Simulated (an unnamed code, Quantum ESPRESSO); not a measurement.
# BAs: band edges in two programs

Wanted: the same band-edge quantities of BAs from two programs at one cell.

Calculated with Quantum ESPRESSO 7.5 and the unnamed code; DFT LDA, scalar-relativistic, plane waves, GBRV ultrasoft pseudopotentials, in the first sound run; inputs show where later runs differ.

**1. Starting point**

The structure is hexagonal, space group P6_3mc (No. 186). The conventional cell has a = 3.341 Å, b = 3.341 Å, c = 5.531 Å, α = 90.00°, β = 90.00°, γ = 120.00°. B has 4 As at 2.05 to 2.07 Å nearest. Nearest to As lie 4 B at 2.05 to 2.07 Å. Farther neighbours are not listed.

Coordinates:

```cif
data_structure
_symmetry_space_group_name_H-M 'P6_3mc'
_symmetry_Int_Tables_number 186
_cell_length_a 3.3406
_cell_length_b 3.3406
_cell_length_c 5.5315
_cell_angle_alpha 90.000
_cell_angle_beta 90.000
_cell_angle_gamma 120.000
_cell_volume 53.46
loop_
_atom_site_label
_atom_site_type_symbol
_atom_site_symmetry_multiplicity
_atom_site_Wyckoff_symbol
_atom_site_fract_x
_atom_site_fract_y
_atom_site_fract_z
_atom_site_occupancy
B1 B 2 b 0.33333 0.66667 0.37455 1
As1 As 2 b 0.33333 0.66667 0.00045 1
```

**2. Ground state, Quantum ESPRESSO**

The self-consistent density of the unstrained cell, on which its band runs build.

Contents of scf.in:

```
&CONTROL
  calculation = 'scf'
  prefix      = 'x'
  outdir      = './tmp'
  pseudo_dir  = './pseudo'
  tprnfor     = .true.
  tstress     = .true.
/
&SYSTEM
  ibrav       = 0
  nat         = 4
  ntyp        = 2
  ecutwfc     = 40.0
  ecutrho     = 240.0
  occupations = 'fixed'
  nbnd        = 10
/
&ELECTRONS
  conv_thr         = 1.0d-12
  mixing_beta      = 0.7
  electron_maxstep = 100
/
ATOMIC_SPECIES
 B      10.8100  B.upf
 As     74.9216  As.upf
CELL_PARAMETERS angstrom
     3.340624229    0.000000000    0.000000000
    -1.670312115    2.893065447    0.000000000
     0.000000000    0.000000000    5.531452361
ATOMIC_POSITIONS crystal
 B      0.333333333   0.666666667   0.374548370
 B      0.666666667   0.333333333   0.874548370
 As     0.333333333   0.666666667   0.000450630
 As     0.666666667   0.333333333   0.500450630
K_POINTS automatic
 9 9 4 0 0 0
```

The run is started by

```bash
OMP_NUM_THREADS=1 mpirun -n 4 pw.x -nk 4 -in scf.in > scf.out
```

The log of the run:

```text
Program PWSCF v.7.5

     This program is part of the open-source Quantum ESPRESSO suite
     for quantum simulation of materials; please cite
         "P. Giannozzi et al., J. Phys.:Condens. Matter 21 395502 (2009);
         "P. Giannozzi et al., J. Phys.:Condens. Matter 29 465901 (2017);
         "P. Giannozzi et al., J. Chem. Phys. 152 154105 (2020);
     in publications or presentations arising from this work. More details at

     Message from routine setup:
     using ibrav=0 with symmetry is DISCOURAGED, use correct ibrav instead

     G-vector sticks info
     --------------------
     sticks:   dense  smooth     PW     G-vecs:    dense   smooth      PW
     Sum         661     439    139                22647    12325    2105

     Using Slab Decomposition

     bravais-lattice index     =            0
     lattice parameter (alat)  =       6.3129  a.u.
     unit-cell volume          =     360.7627 (a.u.)^3
     number of atoms/cell      =            4
     number of atomic types    =            2
     number of electrons       =        16.00
     number of Kohn-Sham states=           10
     kinetic-energy cutoff     =      40.0000  Ry
     charge density cutoff     =     240.0000  Ry
     scf convergence threshold =      1.0E-12
     mixing beta               =       0.7000
     number of iterations used =            8  plain     mixing
     Exchange-correlation= SLA  PZ   NOGX NOGC
                           (   1   1   0   0   0   0   0)

     celldm(1)=   6.312865  celldm(2)=   0.000000  celldm(3)=   0.000000
     celldm(4)=   0.000000  celldm(5)=   0.000000  celldm(6)=   0.000000

     crystal axes: (cart. coord. in units of alat)
               a(1) = (   1.000000   0.000000   0.000000 )
               a(2) = (  -0.500000   0.866025   0.000000 )
               a(3) = (   0.000000   0.000000   1.655814 )

     reciprocal axes: (cart. coord. in units 2 pi/alat)
               b(1) = (  1.000000  0.577350 -0.000000 )
               b(2) = (  0.000000  1.154701  0.000000 )
               b(3) = (  0.000000 -0.000000  0.603933 )

     PseudoPot. # 1 for B  read from file:
     ./pseudo/B.upf
     Pseudo is Ultrasoft + core correction, Zval =  3.0
     Using radial grid of  781 points,  4 beta functions with:
                l(1) =   0
                l(2) =   0
                l(3) =   1
                l(4) =   1
     Q(r) pseudized with  8 coefficients,  rinner =    1.100   1.100   1.100

     PseudoPot. # 2 for As read from file:
     ./pseudo/As.upf
     Pseudo is Ultrasoft + core correction, Zval =  5.0
     Using radial grid of  875 points,  6 beta functions with:
                l(1) =   0
                l(2) =   0
                l(3) =   1
                l(4) =   1
                l(5) =   2
                l(6) =   2
     Q(r) pseudized with  8 coefficients,  rinner =    1.300   1.300   1.300
                                                       1.300   1.300

     atomic species   valence    mass     pseudopotential
     B                 3.00    10.81000     B ( 1.00)
     As                5.00    74.92160     As( 1.00)

     12 Sym. Ops. (no inversion) found ( 6 have fractional translation)

   Cartesian axes

     site n.     atom                  positions (alat units)
         1        B      tau(   1) = (  -0.0000000   0.5773503   0.6201824  )
         2        B      tau(   2) = (   0.5000000   0.2886751   1.4480894  )
         3        As     tau(   3) = (  -0.0000000   0.5773503   0.0007462  )
         4        As     tau(   4) = (   0.5000000   0.2886751   0.8286532  )

     number of k points=    36
                       cart. coord. in units 2pi/alat
        k(    1) = (   0.0000000   0.0000000   0.0000000), wk =   0.0061728
        k(    2) = (   0.0000000   0.0000000   0.1509831), wk =   0.0123457
        k(    3) = (   0.0000000   0.0000000  -0.3019663), wk =   0.0061728
        k(    4) = (   0.0000000   0.1283001   0.0000000), wk =   0.0370370
        k(    5) = (   0.0000000   0.1283001   0.1509831), wk =   0.0740741
        k(    6) = (   0.0000000   0.1283001  -0.3019663), wk =   0.0370370
        k(    7) = (   0.0000000   0.2566001   0.0000000), wk =   0.0370370
        k(    8) = (   0.0000000   0.2566001   0.1509831), wk =   0.0740741
        k(    9) = (   0.0000000   0.2566001  -0.3019663), wk =   0.0370370
        k(   10) = (   0.0000000   0.3849002   0.0000000), wk =   0.0370370
        k(   11) = (   0.0000000   0.3849002   0.1509831), wk =   0.0740741
        k(   12) = (   0.0000000   0.3849002  -0.3019663), wk =   0.0370370
        k(   13) = (   0.0000000   0.5132002   0.0000000), wk =   0.0370370
        k(   14) = (   0.0000000   0.5132002   0.1509831), wk =   0.0740741
        k(   15) = (   0.0000000   0.5132002  -0.3019663), wk =   0.0370370
        k(   16) = (   0.1111111   0.1924501   0.0000000), wk =   0.0370370
[...]
k(   29) = (   0.2222222   0.3849002   0.1509831), wk =   0.0740741
        k(   30) = (   0.2222222   0.3849002  -0.3019663), wk =   0.0370370
        k(   31) = (   0.2222222   0.5132002   0.0000000), wk =   0.0740741
        k(   32) = (   0.2222222   0.5132002   0.1509831), wk =   0.1481481
        k(   33) = (   0.2222222   0.5132002  -0.3019663), wk =   0.0740741
        k(   34) = (   0.3333333   0.5773503   0.0000000), wk =   0.0123457
        k(   35) = (   0.3333333   0.5773503   0.1509831), wk =   0.0246914
        k(   36) = (   0.3333333   0.5773503  -0.3019663), wk =   0.0123457

     Dense  grid:    22647 G-vectors     FFT dimensions: (  32,  32,  54)

     Smooth grid:    12325 G-vectors     FFT dimensions: (  25,  25,  48)

     Initial potential from superposition of free atoms

     starting charge      15.9991, renormalised to      16.0000
     Starting wfcs are   16 randomized atomic wfcs

     per-process dynamical memory:    22.6 Mb

     Self-consistent Calculation

     iteration #  1     ecut=    40.00 Ry     beta= 0.70
     Davidson diagonalization with overlap
     ethr =  1.00E-02,  avg # of iterations =  2.3

     total energy              =     -92.29719251 Ry
     estimated scf accuracy    <       0.29829345 Ry

     iteration #  2     ecut=    40.00 Ry     beta= 0.70
     Davidson diagonalization with overlap
     ethr =  1.86E-03,  avg # of iterations =  2.4

     total energy              =     -92.37285591 Ry
     estimated scf accuracy    <       0.06082202 Ry

     iteration #  3     ecut=    40.00 Ry     beta= 0.70
     Davidson diagonalization with overlap
     ethr =  3.80E-04,  avg # of iterations =  2.3

     total energy              =     -92.38046581 Ry
[...]
iteration # 12     ecut=    40.00 Ry     beta= 0.70
     Davidson diagonalization with overlap
     ethr =  2.54E-10,  avg # of iterations =  1.0

     total energy              =     -92.38224131 Ry
     estimated scf accuracy    <       0.00000003 Ry

     iteration # 13     ecut=    40.00 Ry     beta= 0.70
     Davidson diagonalization with overlap
     ethr =  2.01E-10,  avg # of iterations =  1.2

     total energy              =     -92.38224130 Ry
     estimated scf accuracy    <       0.00000001 Ry

     iteration # 14     ecut=    40.00 Ry     beta= 0.70
     Davidson diagonalization with overlap
     ethr =  8.91E-11,  avg # of iterations =  2.6

     total energy              =     -92.38224130 Ry
     estimated scf accuracy    <          1.2E-09 Ry

     iteration # 15     ecut=    40.00 Ry     beta= 0.70
     Davidson diagonalization with overlap
     ethr =  7.26E-12,  avg # of iterations =  4.0

     total energy              =     -92.38224131 Ry
     estimated scf accuracy    <          1.7E-10 Ry

     iteration # 16     ecut=    40.00 Ry     beta= 0.70
     Davidson diagonalization with overlap
     ethr =  1.05E-12,  avg # of iterations =  4.1

     total energy              =     -92.38224131 Ry
     estimated scf accuracy    <          4.0E-10 Ry

     iteration # 17     ecut=    40.00 Ry     beta= 0.70
     Davidson diagonalization with overlap
     ethr =  1.05E-12,  avg # of iterations =  3.1

     total energy              =     -92.38224131 Ry
     estimated scf accuracy    <          8.0E-11 Ry

     iteration # 18     ecut=    40.00 Ry     beta= 0.70
     Davidson diagonalization with overlap
     ethr =  4.97E-13,  avg # of iterations =  2.1

     End of self-consistent calculation

          k = 0.0000 0.0000 0.0000 (  1521 PWs)   bands (ev):

    -6.9553  -4.1094  -0.2811   6.7501   6.7501   8.4792   8.8747   8.8747
    11.1497  11.5978

          k = 0.0000 0.0000 0.1510 (  1551 PWs)   bands (ev):

    -6.7004  -4.8606   0.9799   6.5333   6.9689   6.9689   8.3986   8.3986
    11.3270  12.0769

          k = 0.0000 0.0000-0.3020 (  1522 PWs)   bands (ev):

    -5.9588  -5.9588   3.5611   3.5611   7.5803   7.5803   7.5803   7.5803
    11.8184  11.8184

          k = 0.0000 0.1283 0.0000 (  1553 PWs)   bands (ev):

    -6.7711  -3.9452  -0.1235   5.5029   6.3479   7.7484   8.1638   8.5086
    11.1482  12.1353

          k = 0.0000 0.1283 0.1510 (  1546 PWs)   bands (ev):

    -6.5173  -4.6884   1.1141   5.7382   6.3492   6.5723   7.4511   8.0344
    11.3288  12.3668

          k = 0.0000 0.1283-0.3020 (  1536 PWs)   bands (ev):

    -5.7793  -5.7793   3.6204   3.6204   6.4338   6.4338   7.1994   7.1994
    12.0463  12.0463

          k = 0.0000 0.2566 0.0000 (  1547 PWs)   bands (ev):

    -6.2281  -3.4817   0.2980   3.4182   5.5848   5.6306   7.2863   7.7888
    10.6686  12.6685

          k = 0.0000 0.2566 0.1510 (  1550 PWs)   bands (ev):

    -5.9783  -4.1926   1.3943   3.7525   4.8002   5.8159   6.8358   7.3153
    10.5833  12.3643

          k = 0.0000 0.2566-0.3020 (  1536 PWs)   bands (ev):

    -5.2541  -5.2541   3.2893   3.2893   4.9818   4.9818   6.4617   6.4617
    11.3903  11.3903

          k = 0.0000 0.3849 0.0000 (  1555 PWs)   bands (ev):

    -5.3695  -2.8811   0.5256   2.0533   3.5324   4.9386   6.0796   7.1656
    10.2405  12.9091

          k = 0.0000 0.3849 0.1510 (  1547 PWs)   bands (ev):

    -5.1306  -3.4793   0.8680   2.6961   3.0774   5.1733   6.3896   6.6916
    10.2068  11.7563

          k = 0.0000 0.3849-0.3020 (  1538 PWs)   bands (ev):

    -4.4460  -4.4460   1.6541   1.6541   5.0674   5.0674   5.8287   5.8287
    10.8136  10.8136

          k = 0.0000 0.5132 0.0000 (  1553 PWs)   bands (ev):

    -4.3900  -2.7451   0.1803   1.8621   2.4358   4.5879   4.9718   6.8242
     9.9573  12.6197

          k = 0.0000 0.5132 0.1510 (  1537 PWs)   bands (ev):

    -4.1813  -2.9898  -0.0842   1.1588   3.5722   4.8241   5.7135   6.3498
    10.1622  11.1210

          k = 0.0000 0.5132-0.3020 (  1536 PWs)   bands (ev):

    -3.6199  -3.6199   0.2228   0.2228   5.4336   5.4336   5.4834   5.4834
    10.6039  10.6039

          k = 0.1111 0.1925 0.0000 (  1553 PWs)   bands (ev):

    -6.4071  -3.6300   0.1699   4.1325   5.4182   6.3822   7.6433   7.7384
[...]
k = 0.1111 0.1925 0.1510 (  1553 PWs)   bands (ev):

[...]
k = 0.1111 0.1925-0.3020 (  1546 PWs)   bands (ev):

[...]
k = 0.1111 0.3208 0.0000 (  1545 PWs)   bands (ev):

[...]
k = 0.1111 0.3208 0.1510 (  1544 PWs)   bands (ev):

[...]
k = 0.1111 0.3208-0.3020 (  1544 PWs)   bands (ev):

[...]
k = 0.1111 0.4491 0.0000 (  1535 PWs)   bands (ev):

[...]
k = 0.1111 0.4491 0.1510 (  1537 PWs)   bands (ev):

[...]
k = 0.1111 0.4491-0.3020 (  1542 PWs)   bands (ev):

[...]
k = 0.1111 0.5774 0.0000 (  1534 PWs)   bands (ev):

[...]
k = 0.1111 0.5774 0.1510 (  1535 PWs)   bands (ev):

[...]
k = 0.1111 0.5774-0.3020 (  1526 PWs)   bands (ev):

[...]
k = 0.2222 0.3849 0.0000 (  1538 PWs)   bands (ev):

[...]
k = 0.2222 0.3849 0.1510 (  1546 PWs)   bands (ev):

    -4.6455  -3.1224   0.7498   2.3594   3.3568   3.4973   4.9754   6.3051
    11.8491  12.1419

          k = 0.2222 0.3849-0.3020 (  1540 PWs)   bands (ev):

    -3.9979  -3.9979   1.3771   1.3771   3.9886   3.9886   5.4835   5.4835
    12.0169  12.0169

          k = 0.2222 0.5132 0.0000 (  1534 PWs)   bands (ev):

    -3.9189  -2.6744   0.6509   1.8684   2.3392   3.1866   4.7574   4.8437
    10.5534  13.4979

          k = 0.2222 0.5132 0.1510 (  1532 PWs)   bands (ev):

    -3.7323  -2.8104   0.2877   1.2420   2.5429   4.1593   4.3326   5.6320
    11.4786  12.5599

          k = 0.2222 0.5132-0.3020 (  1528 PWs)   bands (ev):

    -3.2583  -3.2583   0.4081   0.4081   3.2566   3.2566   5.8489   5.8489
    11.5954  11.5954

          k = 0.3333 0.5774 0.0000 (  1524 PWs)   bands (ev):

    -3.1334  -3.1334   1.3657   1.3657   1.6124   3.9518   3.9518   4.1931
    10.0481  15.1034

          k = 0.3333 0.5774 0.1510 (  1518 PWs)   bands (ev):

    -3.0461  -3.0461   0.7422   0.7422   1.8695   3.6031   4.9764   4.9764
    11.1737  13.1630

          k = 0.3333 0.5774-0.3020 (  1524 PWs)   bands (ev):

    -2.9474  -2.9474   0.2836   0.2836   2.5994   2.5994   5.9977   5.9977
    11.6369  11.6369

     highest occupied, lowest unoccupied level (ev):     8.8747    9.9573

!    total energy              =     -92.38224131 Ry
     estimated scf accuracy    <          7.0E-14 Ry

     The total energy is the sum of the following terms:
     one-electron contribution =      13.52250030 Ry
     hartree contribution      =       2.50502051 Ry
     xc contribution           =     -68.33300379 Ry
     ewald contribution        =     -40.07675833 Ry

     convergence has been achieved in  18 iterations

     Forces acting on atoms (cartesian axes, Ry/au):

     atom    1 type  1   force =     0.00000000    0.00000000    0.00000049
     atom    2 type  1   force =     0.00000000   -0.00000000    0.00000049
     atom    3 type  2   force =     0.00000000    0.00000000   -0.00000049
     atom    4 type  2   force =     0.00000000    0.00000000   -0.00000049

     Total force =     0.000001     Total SCF correction =     0.000000

     Computing stress (Cartesian axis) and pressure

          total   stress  (Ry/bohr**3)                   (kbar)     P=       -0.14
  -0.00000099  -0.00000000   0.00000000           -0.15       -0.00        0.00
  -0.00000000  -0.00000099   0.00000000           -0.00       -0.15        0.00
   0.00000000   0.00000000  -0.00000084            0.00        0.00       -0.12

     Writing all to output data dir ./tmp/x.save/ :
     XML data file, charge density, pseudopotentials, collected wavefunctions

   JOB DONE.
```

Run time: 5.4 s. Hardware: 4 MPI ranks of Intel Xeon Platinum 8488C (Sapphire Rapids), shared host; peak memory 0.08 GiB; 21 s of CPU time.

This step gave:

```
free energy                  : -1256.9244 eV
energy per atom              : -314.2311 eV
volume per atom              : 13.36 Å³
pressure                     : -0.01400 GPa
gap on the ground-state mesh : 1.083 eV
```

At this level the gap is 1.08 eV on the k-mesh of the self-consistent run, which can miss the band edges.

[end of part 1 of 5]

[Launcher and loader lines and one remark on files are left out of these logs.]

[Logs are printed without paths, hosts, clocks, repeated set-up lines and the standing remarks that a program may print on its own settings, such as how far it seeks lower states.]

[Hosts, paths, dates, database ids (printed as entryN), source tags and the programs' standing remarks are cut or masked in the printed files.]
